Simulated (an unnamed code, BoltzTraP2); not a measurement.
## Carriers in LiBr

Wanted: the gap, valleys, effective masses and constant-relaxation-time transport of LiBr.

Program: the unnamed code. Level of theory: DFT LDA, scalar-relativistic, plane waves, PAW. Results are calculated unless marked as measured.

## (1) The starting structure

Symmetry: P6_3mc, No. 186, hexagonal system. Conventional cell: a = 4.140 Å, b = 4.140 Å, c = 6.693 Å, α = 90.00°, β = 90.00°, γ = 120.00°. Nearest to Li lie 4 Br at 2.52 to 2.54 Å. Nearest to Br lie 4 Li at 2.52 to 2.54 Å. Farther neighbours and most contacts between anions are not listed.

As a file:

```cif
data_structure
_symmetry_space_group_name_H-M 'P6_3mc'
_symmetry_Int_Tables_number 186
_cell_length_a 4.1399
_cell_length_b 4.1399
_cell_length_c 6.6933
_cell_angle_alpha 90.000
_cell_angle_beta 90.000
_cell_angle_gamma 120.000
_cell_volume 99.34
loop_
_atom_site_label
_atom_site_type_symbol
_atom_site_symmetry_multiplicity
_atom_site_Wyckoff_symbol
_atom_site_fract_x
_atom_site_fract_y
_atom_site_fract_z
_atom_site_occupancy
Li1 Li 2 b 0.66667 0.33333 0.87687 1
Br1 Br 2 b 0.66667 0.33333 0.49812 1
```

## (2) A first look on a coarse mesh

A cheap first run: it tells metal from semiconductor and sets the mesh and the occupations of what follows.

File input.yaml:

```yaml
crystal:
  lattice:
    - [4.139871, 0.0, 0.0]
    - [-2.069935, 3.585233, 0.0]
    - [0.0, 0.0, 6.693291]
  atoms:
    - { symbol: Li, position: [0.666667, 0.333333, 0.876875] }
    - { symbol: Li, position: [0.333333, 0.666667, 0.376875] }
    - { symbol: Br, position: [0.666667, 0.333333, 0.498123] }
    - { symbol: Br, position: [0.333333, 0.666667, 0.998123] }
kpoints:
  mp_grid: { grid: [6, 6, 4] }
hamiltonian:
  xc: lda
scf:
  occupations: { method: gaussian, width: 0.1 }
output:
  forces: true
  stress: true
  eigenvalues: true
```

The run is started by

```
$ dft run input.yaml --threads 2 --pin off --max-ram 5120MiB --backend cpu --events-out ev --progress --plain --runs-dir out
```

Numbers of over 12 decimals in the logs are rounded to 6 here.

Log:

```text
Warning: the atoms were moved onto the symmetric positions of the space group found under crystal.symmetry.tolerance 1.0e-5 (fractional; no operation is sought that the atoms, as they stand in a round, miss by more than twice it, and no atom is moved by as much as it), and the run uses the moved positions. Before a round's move an operation carried an atom to 4.14e-6 Å from where it should land, the largest such dist [...]
Engine: dft, aarch64-unknown-linux-gnu
Pseudopotentials: kind: paw
Pseudopotential: Li, paw, valence charge 3, recommended cutoff 420 eV (normal), Li.paw
Pseudopotential: Br, paw, valence charge 7, recommended cutoff 420 eV (normal), Br.paw
Functional definition: SPW92
  exchange = slater_x
  correlation = pw_c
Crystal: 4 atoms, lattice volume = 99.345 Å³
Basis set: ecut = 420 eV, 1943 PW (Γ)
Bands: 14, of which v1, the nominal top of the filled ones, is band 10 counted from 1 (9 counted from 0)
Symmetry: 12 space group operations
Space group: P63mc (ITA 186), of the structure as read, at distance tolerance 4.6e-5 Å
k-points: 21 of 144 (time reversal used)
Non-local potential: Li, projectors of the file, l = 0: 3, l = 1: 2, l = 2: 1
Non-local potential: Br, projectors of the file, l = 0: 2, l = 1: 2, l = 2: 2
PAW form: soft (Blöchl's): semilocal exchange-correlation on the pseudo side does not see the compensation charge
PAW frozen core: Br, regenerated for the run's functional, and the local potential with it (the file was generated under x = pbe(κ = 0.804, μ = 0.219515), c = pbe(β = 0.066725))
PAW one-centre angular grid: Li, 110 points (default); XC on 64 Gauss nodes
PAW one-centre angular grid: Br, 110 points (default); XC on 64 Gauss nodes
Initial density: superposition of atomic densities (neutral atoms: chi_scale 0, normalization atom), corrected by the library's trained network
Initial wavefunctions: pseudopotential atomic-orbital guess
Functional: x = slater, c = lda
SCF iter   1: F=—  HF=-5797.204371 eV  |F-HF|=—  |Δ(HF+E_count)|=         —  Δρ=4.46e-3  dr2=9.19e-3  ethr=1.77e-3  ⟨swp⟩=5.5  Hψ=1657  notcnv=0
preconditioner: auto → Resta (q_TF=auto, 2.089 Å⁻¹)  ε∞=2.7  [insulator: Δε(μ)=4.632 eV  Ē_g=11.405 eV  σ=0.100 eV  W_gap=1.00  n_scr=22 (ndim 8)  ℏωp=14.9 eV  f_vac=0.035  D(μ)=0.00/eV (n_scr^D=0)  ε∞_Penn≈2.7]
SCF iter   2: F=—  HF=-5797.195862 eV  |F-HF|=—  |Δ(HF+E_count)|=   8.51e-3  Δρ=2.22e-3  dr2=2.99e-3  ethr=4.60e-5  ⟨swp⟩=2.1  Hψ=623  notcnv=0
SCF iter   3: F=—  HF=-5797.194064 eV  |F-HF|=—  |Δ(HF+E_count)|=   1.80e-3  Δρ=3.55e-4  dr2=1.14e-4  ethr=1.49e-5  ⟨swp⟩=2.0  Hψ=336  notcnv=0
SCF iter   4: F=—  HF=-5797.194086 eV  |F-HF|=—  |Δ(HF+E_count)|=   2.18e-5  Δρ=6.21e-5  dr2=7.41e-6  ethr=5.70e-7  ⟨swp⟩=1.7  Hψ=370  notcnv=0
SCF iter   5: F=—  HF=-5797.194089 eV  |F-HF|=—  |Δ(HF+E_count)|=   3.85e-6  Δρ=1.64e-5  dr2=2.53e-7  ethr=3.70e-8  ⟨swp⟩=2.1  Hψ=419  notcnv=0
SCF iter   6: F=-5797.194090 eV  HF=-5797.194090 eV  |F-HF|=3.53e-9  |Δ(HF+E_count)|=   3.32e-7  Δρ=2.43e-6  dr2=6.67e-9  ethr=5.00e-10  ⟨swp⟩=6.8  Hψ=1494  notcnv=0
SCF 1 converged in 6 iterations: F = -5797.194090 eV  dr2 = 6.67e-9
  greatest PAW one-centre occupation: 1.000 electrons in one spin orbital (limit 2), on the Li atom at site 1 (counted from 0), in its partial waves of l = 0
SCF converged after 6 iterations
Free energy (F): -5797.194090 eV
Harris-Foulkes:  -5797.194090 eV  (|F-HF|=3.53e-9)
Internal energy: -5797.194090 eV  (E = F + TS)
E sigma→0 (E₀):  -5797.194090 eV
Fermi energy:    2.332935 eV
--- Per-component energies (eV) ---
  E_band       = -233.250834
  E_kinetic    = 312.306396
  E_local      = -754.858771  (includes V_loc(G=0)·N_el)
  E_nonlocal   = 77.707419
  E_hartree    = 208.676732
  E_xc         = -544.695320
  E_vxc        = -238.611963  (∫ρ·V_xc dr)
  E_paw        = -4358.317285  (= ΣΔE_a)
  E_vpaw       = -47.147776  (= ΣTr[D̂ρ^β])
  E_aug_tail   = 0.000038  (compensation charges beyond the density's cutoff)
  E_ewald      = -738.426321
  E_core_change = 0.413023  (= ΣΔE_core)
  E_smearing   = -0.000000  (= −TS)
  E_closure    = 0.000000  (closes the sum)
  Σ components = -5797.194090   (vs F -5797.194090, Δ=0.00e0)
--- Forces (eV/Å), atoms counted from 1 ---
  atom   1  Li     0.00000000    -0.00000000    -0.00339958
  atom   2  Li     0.00000000     0.00000000    -0.00339958
  atom   3  Br    -0.00000000     0.00000000     0.00339217
  atom   4  Br    -0.00000000    -0.00000000     0.00339217
  max |Σ_I F_I| component: 1.48e-5 eV/Å
--- Stress (GPa, compression-positive) ---
       -1.554992      -0.000000       0.000000
       -0.000000      -1.554992       0.000000
        0.000000       0.000000      -1.694031
  P = ⅓ Tr σ = -1.6013 GPa (-16.013 kbar)
--- Band table (eV; the first three rows and the last of 21) ---
  k-point 0: bands = [... 6 lower, -0.3800, -0.0251, -0.0251, 0.0167, 4.6492, 6.6802, 8.4543, 8.4543]
  k-point 1: bands = [... 6 lower, -0.3304, -0.3304, -0.0795, -0.0795, 5.1243, 6.5429, 8.4861, 8.4861]
  k-point 2: bands = [... 6 lower, -0.2073, -0.2073, -0.2073, -0.2073, 5.9990, 5.9990, 8.7039, 8.7039]
  k-point 20: bands = [... 6 lower, -1.5149, -1.5149, -0.4495, -0.4495, 7.2574, 7.2574, 7.7130, 7.7130]
```

Elapsed: 1.2 s, on 2 threads of Arm Neoverse V2, shared host; peak memory 0.32 GiB; 2.1 s of CPU time.

The column dr2 measures how far the density is from self-consistency, as an energy; F and HF (Harris–Foulkes) agree once it is small.

This step gave:

```
free energy                         : -5797.1941 eV
pressure                            : -1.601 GPa
energy per atom                     : -1449.2985 eV
volume per atom                     : 24.84 Å³
VBM k                               : 0, 0, 0
CBM k                               : 0, 0, 0
gap on the ground-state mesh        : 4.632 eV
direct gap on the ground-state mesh : 4.632 eV
```

The cell starts stretched (-1.6 GPa), and the mesh shows a gap of 4.63 eV.

## (3) Relaxation

Band edges move by tens of meV for each per cent of volume, so cell and ions are relaxed before anything is read from the bands.

Edit input.yaml of step 2 so:

```diff
@@ -15,3 +15,3 @@
 scf:
-  occupations: { method: gaussian, width: 0.1 }
+  occupations: { method: gaussian, width: 0.02 }
 output:
@@ -20 +20,6 @@
   eigenvalues: true
+relax:
+  adjacent_minimum: "off"
+  f_tol: 0.005
+  max_steps: 80
+  cell: { stress_tol: 0.05 }
```

Log:

```text
[...]
Crystal: 4 atoms, lattice volume = 99.345 Å³
Basis set: ecut = 420 eV, 1943 PW (Γ)
Bands: 14, of which v1, the nominal top of the filled ones, is band 10 counted from 1 (9 counted from 0)
Symmetry: 12 space group operations
[...]
k-points: 21 of 144 (time reversal used)
[...]
SCF iter   1: F=—  HF=-5797.204354 eV  |F-HF|=—  |Δ(HF+E_count)|=         —  Δρ=4.46e-3  dr2=9.19e-3  ethr=1.77e-3  ⟨swp⟩=6.0  Hψ=1794  notcnv=0
[...]
SCF iter   6: F=-5797.194090 eV  HF=-5797.194090 eV  |F-HF|=5.83e-9  |Δ(HF+E_count)|=   3.49e-7  Δρ=2.65e-6  dr2=1.20e-8  ethr=5.00e-10  ⟨swp⟩=6.0  Hψ=1449  notcnv=0
SCF 1 converged in 6 iterations: F = -5797.194090 eV  dr2 = 1.20e-8
[...]
relax step   1: F+E_penalty+E_count = -5797.19408977 eV  Δ(F+E_penalty+E_count) = +0.000e0 eV  max|allowed force component| = 3.396e-3 eV/Å  Δτ_max = 0.0000 Å  P = -1.601 GPa  Ω = 99.345 Å³  (6 SCF iters, dr2 threshold 1.00e-7 eV, accepted)
Crystal: 4 atoms, lattice volume = 93.886 Å³
Basis set: ecut = 420 eV, 1809 PW (Γ)
[...]
iter 1 solved again at ethr=1.63e-5 eV; its pass at ethr=3.10e-3 eV (dr2=3.26e-3 eV) is discarded
[...]
SCF iter   5: F=-5797.231670 eV  HF=-5797.231670 eV  |F-HF|=2.08e-9  |Δ(HF+E_count)|=   8.19e-7  Δρ=5.64e-6  dr2=2.78e-8  ethr=2.00e-9  ⟨swp⟩=7.0  Hψ=1515  notcnv=0
SCF 2 converged in 5 iterations: F = -5797.231670 eV  dr2 = 2.78e-8
relax step   2: F+E_penalty+E_count = -5797.23166987 eV  Δ(F+E_penalty+E_count) = -3.758e-2 eV  max|allowed force component| = 7.451e-4 eV/Å  Δτ_max = 0.0014 Å  P = -0.498 GPa  Ω = 93.886 Å³  energy of the carried Pulay correction = +6.681e-4 eV  (5 SCF iters, dr2 threshold 4.00e-7 eV, accepted)
Crystal: 4 atoms, lattice volume = 91.604 Å³
Basis set: ecut = 420 eV, 1785 PW (Γ)
[...]
SCF iter   4: F=-5797.235104 eV  HF=-5797.235104 eV  |F-HF|=9.67e-8  |Δ(HF+E_count)|=   1.01e-6  Δρ=1.05e-5  dr2=1.15e-7  ethr=2.00e-9  ⟨swp⟩=7.0  Hψ=1534  notcnv=0
SCF 3 converged in 4 iterations: F = -5797.235104 eV  dr2 = 1.15e-7
relax step   3: F+E_penalty+E_count = -5797.23510448 eV  Δ(F+E_penalty+E_count) = -3.435e-3 eV  max|allowed force component| = 2.648e-3 eV/Å  Δτ_max = 0.0017 Å  P = +0.077 GPa  Ω = 91.604 Å³  energy of the carried Pulay correction = +9.586e-4 eV  (4 SCF iters, dr2 threshold 4.00e-7 eV, accepted)
[...]
relax step   4: F+E_penalty+E_count = -5797.23514465 eV  Δ(F+E_penalty+E_count) = -4.017e-5 eV  max|allowed force component| = 9.670e-4 eV/Å  Δτ_max = 0.0007 Å  P = -0.001 GPa  Ω = 91.895 Å³  energy of the carried Pulay correction = +9.213e-4 eV  (4 SCF iters, dr2 threshold 1.75e-8 eV, accepted)
[...]
SCF iter   4: F=-5797.234157 eV  HF=-5797.234157 eV  |F-HF|=8.19e-12  |Δ(HF+E_count)|=  6.55e-11  Δρ=2.11e-7  dr2=3.14e-11  ethr=1.00e-12  ⟨swp⟩=5.9  Hψ=1321  notcnv=0
SCF 5 converged in 4 iterations: F = -5797.234157 eV  dr2 = 3.14e-11
relax step   5: F+E_penalty+E_count = -5797.23415708 eV  Δ(F+E_penalty+E_count) = +9.876e-4 eV  max|allowed force component| = 9.725e-4 eV/Å  Δτ_max = 0.0000 Å  P = +0.001 GPa  Ω = 91.895 Å³  stress off target by 1.62e-2 GPa  SCF on the basis re-selected at this cell (its energy is not comparable with the rows above)  (4 SCF iters)
basis re-selected at this cell: Δ(F+E_penalty+E_count) = +9.876e-4 eV, ΔP = +0.002 GPa vs the last step (what re-selecting the basis moved, of the pressure what is left beyond the Pulay correction that the steps carried, after the strain that the cell walked since its last selection, with what the two solves' SCF thresholds leave and, on support functions, any second-order correction that the steps lacked; it is no m [...]
SCF converged after 4 iterations
Free energy (F): -5797.234157 eV
[...]
Internal energy: -5797.234157 eV  (E = F + TS)
E sigma→0 (E₀):  -5797.234157 eV
Fermi energy:    3.017279 eV
[...]
--- Forces (eV/Å), atoms counted from 1 ---
  atom   1  Li     0.00000000    -0.00000000     0.00097240
  atom   2  Li    -0.00000000     0.00000000     0.00097240
  atom   3  Br    -0.00000000     0.00000000    -0.00097263
  atom   4  Br     0.00000000    -0.00000000    -0.00097263
  max |Σ_I F_I| component: 4.49e-7 eV/Å
--- Stress (GPa, compression-positive) ---
        0.010331       0.000000       0.000000
        0.000000       0.010331      -0.000000
        0.000000      -0.000000      -0.016172
  P = ⅓ Tr σ = 0.0015 GPa (0.015 kbar)
--- Band table (eV; the first three rows and the last of 21) ---
  k-point 0: bands = [... 6 lower, 0.1161, 0.5325, 0.5325, 0.6058, 5.4288, 7.4285, 9.0529, 9.0529]
  k-point 1: bands = [... 6 lower, 0.1740, 0.1740, 0.4683, 0.4683, 5.9301, 7.3064, 9.0827, 9.0827]
  k-point 2: bands = [... 6 lower, 0.3180, 0.3180, 0.3180, 0.3180, 6.8069, 6.8069, 9.3174, 9.3174]
  k-point 20: bands = [... 6 lower, -1.1664, -1.1664, 0.0717, 0.0717, 7.9287, 7.9287, 8.3995, 8.3995]
--- Relaxed structure (4 steps of the walk, 4 accepted, 1 SCFs on fresh bases) ---
  F+E_penalty+E_count = -5797.23415708 eV   max|allowed force component| = 9.725e-4 eV/Å   (the final SCF, on the basis selected at the relaxed cell)
  cell:  # Å, volume = 91.8946 Å³
    - [4.042575, -2.818906808785506e-7, -4.0929811853212536e-18]
    - [-2.021287, 3.500973, 2.0464904086420662e-18]
    - [-6.617480560849867e-18, 0, 6.492967]
  atoms:
    - { symbol: Li, position: [0.666667, 0.333333, 0.877446] }
    - { symbol: Li, position: [0.333333, 0.666667, 0.377446] }
    - { symbol: Br, position: [0.666667, 0.333333, 0.497552] }
    - { symbol: Br, position: [0.333333, 0.666667, 0.997552] }
```

Elapsed: 6.3 s, on 2 threads; peak memory 0.35 GiB; 12 s of CPU time.

The steps of the relaxation:

```tsv
step	energy less that of the first step (eV)	largest force component (eV/Å)	pressure (GPa)	volume (Å³)
1	0.0000	0.0034	-1.60	99.34
2	-0.0376	0.0007	-0.50	93.89
3	-0.0410	0.0026	0.08	91.60
4	-0.0411	0.0010	0.00	91.89
5*	-0.0401	0.0010	0.00	91.89
```

Relaxation steps marked * repeat the geometry before them on a plane-wave basis chosen anew for their cell, so energy and pressure can jump there.

Forces are held to the 12 operations that the run works with; a distortion that breaks them can't arise in this run.

```tsv
conventional cell, symmetrised	before	after	change
a (Å)	4.140	4.043	-2.4 %
b (Å)	4.140	4.043	-2.4 %
c (Å)	6.693	6.493	-3.0 %
volume (Å³/atom)	24.84	22.97	-7.5 %
```

The relaxed structure:

```xyz
4
Lattice="4.0426 0.0000 0.0000 -2.0213 3.5010 0.0000 0.0000 0.0000 6.4930" Properties=species:S:1:pos:R:3 pbc="T T T"
Li    2.0213    1.1670    5.6972
Li    0.0000    2.3340    2.4507
Br    2.0213    1.1670    3.2306
Br    0.0000    2.3340    6.4771
```

This step gave:

| Item | Value |
| --- | --- |
| free energy | -5797.2342 eV |
| pressure | 0.001497 GPa |
| energy per atom | -1449.3085 eV |
| volume per atom | 22.97 Å³ |
| gap on the ground-state mesh | 4.823 eV |
| direct gap on the ground-state mesh | 4.823 eV |

The relaxation ends with a largest force component of 9.7e-4 eV/Å and a pressure of 0.00 GPa.

## (4) Tight relaxation

The runs that follow take small differences, which need a base closer to rest than an ordinary relaxation gives.

File input.yaml:

```yaml
crystal:
  lattice:
    - [4.0425753432, -2.819e-07, 0.0]
    - [-2.0212874275, 3.5009730849, 0.0]
    - [0.0, 0.0, 6.4929671756]
  atoms:
    - { symbol: Li, position: [0.6666666667, 0.3333333333, 0.8774457749] }
    - { symbol: Li, position: [0.3333333333, 0.6666666667, 0.3774457749] }
    - { symbol: Br, position: [0.6666666667, 0.3333333333, 0.4975522251] }
    - { symbol: Br, position: [0.3333333333, 0.6666666667, 0.9975522251] }
kpoints:
  mp_grid: { grid: [6, 6, 4] }
hamiltonian:
  xc: lda
scf:
  occupations: { method: fixed }
output:
  forces: true
  stress: true
  eigenvalues: true
relax:
  adjacent_minimum: "off"
  f_tol: 0.001
  max_steps: 60
  cell: { stress_tol: 0.01 }
```

Log:

```text
[...]
Crystal: 4 atoms, lattice volume = 91.895 Å³
Basis set: ecut = 420 eV, 1785 PW (Γ)
Bands: 14, of which v1, the nominal top of the filled ones, is band 10 counted from 1 (9 counted from 0)
Symmetry: 12 space group operations
[...]
k-points: 21 of 144 (time reversal used)
[...]
--- Relaxed structure (3 steps of the walk, 3 accepted, 1 SCFs on fresh bases) ---
[...]
cell:  # Å, volume = 91.8996 Å³
    - [4.045909, -2.8211364169924153e-7, 0]
    - [-2.022954, 3.503860, 0]
    - [0, 0, 6.482625]
  atoms:
    - { symbol: Li, position: [0.666667, 0.333333, 0.877764] }
    - { symbol: Li, position: [0.333333, 0.666667, 0.377764] }
    - { symbol: Br, position: [0.666667, 0.333333, 0.497234] }
    - { symbol: Br, position: [0.333333, 0.666667, 0.997234] }
[key lines of the parts left out:]
SCF converged after 4 iterations
Free energy (F): -5797.234176 eV
Fermi energy:    0.613536 eV
P = ⅓ Tr σ = -0.0003 GPa (-0.003 kbar)
```

Elapsed: 5.2 s, on 2 threads; peak memory 0.34 GiB; 9.6 s of CPU time.

The steps of the relaxation:

```tsv
step	energy less that of the first step (eV)	largest force component (eV/Å)	pressure (GPa)	volume (Å³)
1	0.0000	0.0010	0.00	91.89
2	0.0000	0.0009	0.00	91.90
3	0.0000	0.0002	0.00	91.90
4*	0.0000	0.0002	0.00	91.90
```

Relaxation steps marked * repeat the geometry before them on a plane-wave basis chosen anew for their cell, so energy and pressure can jump there.

The run keeps the 12 symmetry operations that it works with, so distortions that break them were not tested.

```tsv
conventional cell, symmetrised	before	after	change
a (Å)	4.043	4.046	+0.1 %
b (Å)	4.043	4.046	+0.1 %
c (Å)	6.493	6.483	-0.2 %
volume (Å³/atom)	22.97	22.97	+0.0 %
```

The relaxed structure:

```xyz
4
Lattice="4.0459 0.0000 0.0000 -2.0230 3.5039 0.0000 0.0000 0.0000 6.4826" Properties=species:S:1:pos:R:3 pbc="T T T"
Li    2.0230    1.1680    5.6902
Li    0.0000    2.3359    2.4489
Br    2.0230    1.1680    3.2234
Br    0.0000    2.3359    6.4647
```

Numbers from this step:

```yaml
pressure: -3.25e-4 GPa
gap_on_the_ground_state_mesh: 4.815 eV
direct_gap_on_the_ground_state_mesh: 4.815 eV
```

The cell grew by 0.0 % in volume.

(Part 1 of 3 ends here.)

[Launcher and loader lines and one remark on files are left out of these logs.]

[Logs are printed without paths, hosts, clocks, repeated set-up lines and the standing remarks that a program may print on its own settings, such as how far it seeks lower states.]

[Hosts, paths, dates, database ids (printed as entryN), source tags and the programs' standing remarks are cut or masked in the printed files.]
